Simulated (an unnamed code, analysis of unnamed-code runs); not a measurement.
**Where V_O (F centre) puts its levels in the gap of Li2O (Fm-3m)**

Charge states of V_O (F centre) in Li2O (Fm-3m), set against the band edges. Model: a cell of 135 host atoms with 1 O taken out.

Method: place-levels on LDA runs: charge-transition levels and formation energies with image-charge correction and potential alignment at the atomic sites, in the unnamed code.

### 1. Set-up

The cell holds 134 atoms: 90 Li and 44 O. Its edges and angles: a = 9.533 Å, b = 9.533 Å, c = 15.888 Å, α = 60.0°, β = 60.0°, γ = 60.0°. It derives from Li2O (space group Fm-3m). Nearest the centre at fractional (0.333, 0.667, 0.600): Li37 at 1.95 Å, Li71 at 1.95 Å, Li22 at 1.95 Å, Li67 at 1.95 Å, Li86 at 1.95 Å, Li83 at 1.95 Å, Li25 at 1.95 Å, Li41 at 1.95 Å.

Known beforehand: the electronic dielectric constant, 2.93, and the static one, 6.74, computed on the host (DFPT, PBEsol, on the LDA cell), and a cell off the functional's own equilibrium shifts the ionic part.

The cell's shortest repeat is 9.5 Å.

### 2. What was run first

A transition level is the Fermi level at which two charge states cost the same, so each charge needs its own total energy, at its own relaxed structure.

Each atom starts 0.05 Å or so off its site in a random direction: a symmetric start keeps its symmetry, and would miss off-centre moves and Jahn–Teller distortions. Forces are taken at the zone centre alone. The cell holds 1 electron fewer than the neutral one, with a uniform background that keeps it neutral on the whole. The electron count is odd, so at least one spin is unpaired; this run locks the moment at 1 μB.

One of the inputs; charge, spin and start change from state to state.

qp1_M1.relax_smeared/input.yaml

```yaml
crystal:
  lattice:
    - [0.0, 2.24695394, 2.24695394]
    - [2.24695394, 0.0, 2.24695394]
    - [2.24695394, 2.24695394, 0.0]
  atoms:
    - { symbol: Li, position: [0.75, 0.75, 0.75] }
    - { symbol: Li, position: [0.25, 0.25, 0.25] }
    - { symbol: O, position: [0.0, 0.0, 0.0] }
  supercell: [3, 3, 5]
  defects: [{ vacancy: 86 }]
total_charge: 1
basis:
  ecutwfc: 420
  xc_grid: 2
hamiltonian:
  xc: lda
kpoints:
  mp_grid: { grid: [1, 1, 1] }
magnetization:
  spin_polarized: true
  initial_magnetization: 1
  spin_locking: { lock_magnetization: hard }
scf:
  occupations: { method: fermi_dirac, width: 0.01 }
  max_iter: 100
output:
  forces: true
  charged_corrections: { epsilon: 2.93, static_epsilon: 6.74 }
relax:
  f_tol: 0.01
  max_steps: 80
  random_displacement: { amplitude: 0.05, seed: 7 }
checkpoint:
  write: "../qp1_M1.relax_smeared.run"
  compress: false
  write_wavefunctions: true
  write_every: 100000
```

Run with:

```sh
dft run input.yaml --threads 4 --pin off --max-ram 7536MiB --backend cpu --events-out ev --progress --plain --runs-dir out
```

The run of this state that the levels use, under LDA:

qp1_M1.point/input.yaml

```yaml
crystal:
  checkpoint: "../qp1_M1.relax_smeared.run"
  host: checkpoint
total_charge: 1
basis:
  ecutwfc: 420
  xc_grid: 2
hamiltonian:
  xc: lda
kpoints:
  mp_grid: { grid: [1, 1, 1] }
magnetization:
  spin_polarized: true
  initial_magnetization: 1
  spin_locking: { lock_magnetization: hard }
scf:
  occupations: { method: fermi_dirac, width: 0.01 }
  max_iter: 100
output:
  forces: true
  eigenvalues: true
  charged_corrections:
    epsilon: 2.93
    static_epsilon: 6.74
    defect_position: [0.333333, 0.666667, 0.6]
  eigenstates: { localisation: true }
  populations: true
  efg: {}
  band_densities: [{ bands: [v1, v1] }, { bands: [c1, c1] }]
  write_density: true
  write_potential: true
  volumetric_format: npy
  elf: true
checkpoint:
  write: "../qp1_M1.point.run"
  compress: false
  write_wavefunctions: false
  write_every: 100000
```

Relaxations under LDA at the zone centre alone; times on 4 threads of Intel Xeon 6975P-C (Granite Rapids), shared host:

```tsv
charge	moment (μB)	occupations	outcome	steps	largest displacement against the far atoms (Å)	time
+1	1	fermi-dirac	converged	5	0.18	39 s
0	0	fermi-dirac	converged	5	0.09	24 s
```

Single points under LDA at the zone centre alone; times on 4 threads of Intel Xeon 6975P-C (Granite Rapids), shared host:

```tsv
charge	moment (μB)	occupations	outcome	time
+1	1	fermi-dirac	converged	27 s
0	0	fermi-dirac	converged	9.3 s
```

Distances (Å) from the ideal centre to the nearest atoms after relaxation with LDA:

```tsv
charge	moment (μB)	1.	2.	3.	4.	5.	6.
0	0	Li 2.02	Li 2.03	Li 2.03	Li 2.03	Li 2.03	Li 2.03
+1	1	Li 2.12	Li 2.13	Li 2.13	Li 2.13	Li 2.13	Li 2.13
```

### 3. Placing the levels, LDA

A charged cell interacts with its images and the background, and its potential has another zero than the host's. place-levels removes the first by a point-charge model, screened by the static dielectric constant since the ions have relaxed around the charge, and the second by comparing potentials at atoms far from the defect.

The host is a run of the defect-free crystal in the same cutoffs, grids and k-points, so that basis and sampling errors cancel in part in the differences. Its band edges come from a run of the primitive cell that searches the zone for them. Chemical potentials are energies per atom of O (O2 molecule), run with the same functional and cutoff.

levels.point.yaml

```yaml
host:
  run: host.point.run
  levels_from: { run: edges.point.run }
states: [qp1_M1.point.run, q0.point.run]
geometry_from:
  qp1_M1.point.run: qp1_M1.relax_smeared.run
  q0.point.run: q0.relax_smeared.run
  host.point.run: host.relax.run
chemical_potentials:
  O:
    energy: -552.351713
    dataset: "<sha256 of the dataset>"
epsilon: 2.93
static_epsilon: 6.74
vertical:
  - { from: qp1_M1.point.run, to: qp1_M1.point_neutral.run }
```

Run with:

```sh
dft place-levels levels.point.yaml -- --threads 4 --pin off --max-ram 7536MiB
```

Numbers of over 12 decimals in the logs are rounded to 6 here.

The log of the run:

```text
[... repeated set-up lines and file paths are left out, and long positions are rounded to six places ...]
(+1/0) 2.513 eV above the valence edge, 2.445 eV under the conduction edge
formation energy of charge +1: +4.665 eV with the Fermi level at the valence edge
formation energy of charge 0: +7.177 eV with the Fermi level at the valence edge
vertical +1 to 0: no energy, since no alignment is typed
  the change from vertical[0].from (qp1_M1.point.run) to vertical[0].to (qp1_M1.point_neutral.run): by its potential at epsilon 2.93 it stands at 0.333 0.667 0.600, with an rms radius of about 1.6 Å (0.9 0.9 1.0 Å across the planes of the cell's vectors); [...]
  edges by lda of host.levels_from (edges.point.run), its mesh sampled to repeats of 34.95 Å (the valence edge -0.012 eV and the conduction edge -0.752 eV from those of the host's own run), gap 4.957 eV; the host is sampled to repeats of 9.53 Å
  the defect's cells are sampled to repeats of 9.53 Å, like sampling
  charge +1: -42731.9871 eV with its correction of +0.202 eV, at epsilon 6.74, aligned at sites: -0.0862 eV, mean over 84 atomic sites at or beyond 4.77 Å from the defect at [0.3333, 0.6667, 0.6000], with +0.000000 for the charge's moments and without [...]
  charge 0: +0.000 eV for its dipole among its images, +0.000 omitted
  of states[0] (qp1_M1.point.run): its only k-point is the zone centre, where a defect's energies can be off by tenths of an eV or more: see "From the zone centre to a mesh" in the quickstart
  of states[1] (q0.point.run): its only k-point is the zone centre, where a defect's energies can be off by tenths of an eV or more: see "From the zone centre to a mesh" in the quickstart
  of vertical[0].from (qp1_M1.point.run): its only k-point is the zone centre, where a defect's energies can be off by tenths of an eV or more: see "From the zone centre to a mesh" in the quickstart
  of vertical[0].to (qp1_M1.point_neutral.run): its only k-point is the zone centre, where a defect's energies can be off by tenths of an eV or more: see "From the zone centre to a mesh" in the quickstart
```

Wall time 0.27 s (4 threads of Intel Xeon 6975P-C (Granite Rapids), shared host).

Levels between the charges placed, in eV above the valence top:

```tsv
	gap (eV)	(+1/0)
LDA	4.96	2.51
```

Corrections by state:

```tsv
charge	moment (μB)	image terms and alignment (eV)	band filling (eV)	ε used	over the lowest of its charge, as the program ranks them, band filling apart (eV)
+1	1.0	0.202	-	6.74	0.000
0	0.0	0.000	-	-	0.000
```

The charged structures listed were also run neutral, and place-levels reads from each pair, by the potential or the spins, how wide the charge is by which they differ; that can be the carrier of either run.

```tsv
charge	rms radius (Å)	spread where it is widest against the cell (Å)	wide from (Å)	reading
+1	1.6	0.86	1.35	narrow
```

The neutral runs of these pairs need not share the spin of the lowest neutral state, and very wide values only mean spread over the cell.

From the program's caveats on the states, each cut to its opening words:

- charge +1 (1 μB), 0: its only k-point is the zone centre, where a defect's energies can be off by tenths of an eV or more

The host's formation energy from the elements is -2.097 eV per atom; it sets how far the chemical potentials can move.

Limit set by the element alone; other compounds of these elements are not counted. Chemical potentials from the elements' reference states: Li 0.00 eV, O -6.29 eV. Formation energies (Li-rich), with the Fermi level at the valence top and at the conduction bottom (gap 4.96 eV):

```tsv
charge	at valence top (eV)	at conduction bottom (eV)	correction included (eV)
+1	-1.63	3.33	0.20
0	0.89	0.89	0.00
```

Fermi level (eV), lowest formation energy (eV) and a bar from the least value:
```
     0.00      -1.63 
     0.45      -1.18 #####
     0.90      -0.73 ###########
     1.35      -0.28 ################
     1.80       0.17 ######################
     2.25       0.62 ###########################
     2.71       0.89 ##############################
     3.16       0.89 ##############################
     3.61       0.89 ##############################
     4.06       0.89 ##############################
     4.51       0.89 ##############################
     4.96       0.89 ##############################
```

Limit set by the element alone; other compounds of these elements are not counted. Chemical potentials from the elements' reference states: O 0.00 eV, Li -3.15 eV. Formation energies (O-rich), with the Fermi level at the valence top and at the conduction bottom (gap 4.96 eV):

```tsv
charge	at valence top (eV)	at conduction bottom (eV)	correction included (eV)
+1	4.66	9.62	0.20
0	7.18	7.18	0.00
```

```json
{"Fermi level (eV)": "0.00", "lowest formation energy (eV)": "4.66"}
{"Fermi level (eV)": "0.45", "lowest formation energy (eV)": "5.12"}
{"Fermi level (eV)": "0.90", "lowest formation energy (eV)": "5.57"}
{"Fermi level (eV)": "1.35", "lowest formation energy (eV)": "6.02"}
{"Fermi level (eV)": "1.80", "lowest formation energy (eV)": "6.47"}
{"Fermi level (eV)": "2.25", "lowest formation energy (eV)": "6.92"}
{"Fermi level (eV)": "2.71", "lowest formation energy (eV)": "7.18"}
{"Fermi level (eV)": "3.16", "lowest formation energy (eV)": "7.18"}
{"Fermi level (eV)": "3.61", "lowest formation energy (eV)": "7.18"}
{"Fermi level (eV)": "4.06", "lowest formation energy (eV)": "7.18"}
{"Fermi level (eV)": "4.51", "lowest formation energy (eV)": "7.18"}
{"Fermi level (eV)": "4.96", "lowest formation energy (eV)": "7.18"}
```

### 4. Results

```json
{
  "gap of the host": "4.96 eV (LDA)",
  "level (plus 1/0)": "2.51 eV above the valence top",
  "lowest of the charges placed, just above the valence top (0.02 eV)": "+1",
  "lowest of the charges placed, just below the conduction bottom (0.02 eV)": "0",
  "lowest formation energy at mid-gap of the charges run, Li-rich": "0.85 eV",
  "lowest formation energy at mid-gap of the charges run, O-rich": "7.14 eV"
}
```

What this shows: Of the charges placed (0 and +1), the lowest changes at 2.51 eV (+1/0) above the valence top, in a gap of 4.96 eV. Charges above +1 and below 0 were not placed, so these runs say nothing of levels that involve them. States placed: +1 at 1 μB; 0 at 0 μB. Other spin states or structures, where not listed, weren't placed. Limits: sampling at the zone centre alone can move energies of charged and open-shell states by tenths of an eV or more in cells of this size; LDA makes the gap too small and tends to spread out bound carriers; where a gas molecule sets a chemical potential or the host's formation energy, its binding is uncorrected.

[Logs are printed without paths, hosts, clocks, repeated set-up lines and the standing remarks that a program may print on its own settings, such as how far it seeks lower states.]

[Hosts, paths, dates, database ids (printed as entryN), source tags and the programs' standing remarks are cut or masked in the printed files.]

[Where a table of states has a column of steps, it counts the stored structures, which are thinned; the runs took as many ionic steps or more.]

[A defect's name tells the site on which it was built; relaxed atoms can leave that site.]

[For some hosts the program warned that the k-mesh of the response run may be too coarse for force constants and the static dielectric constant; such warnings are not shown here.]
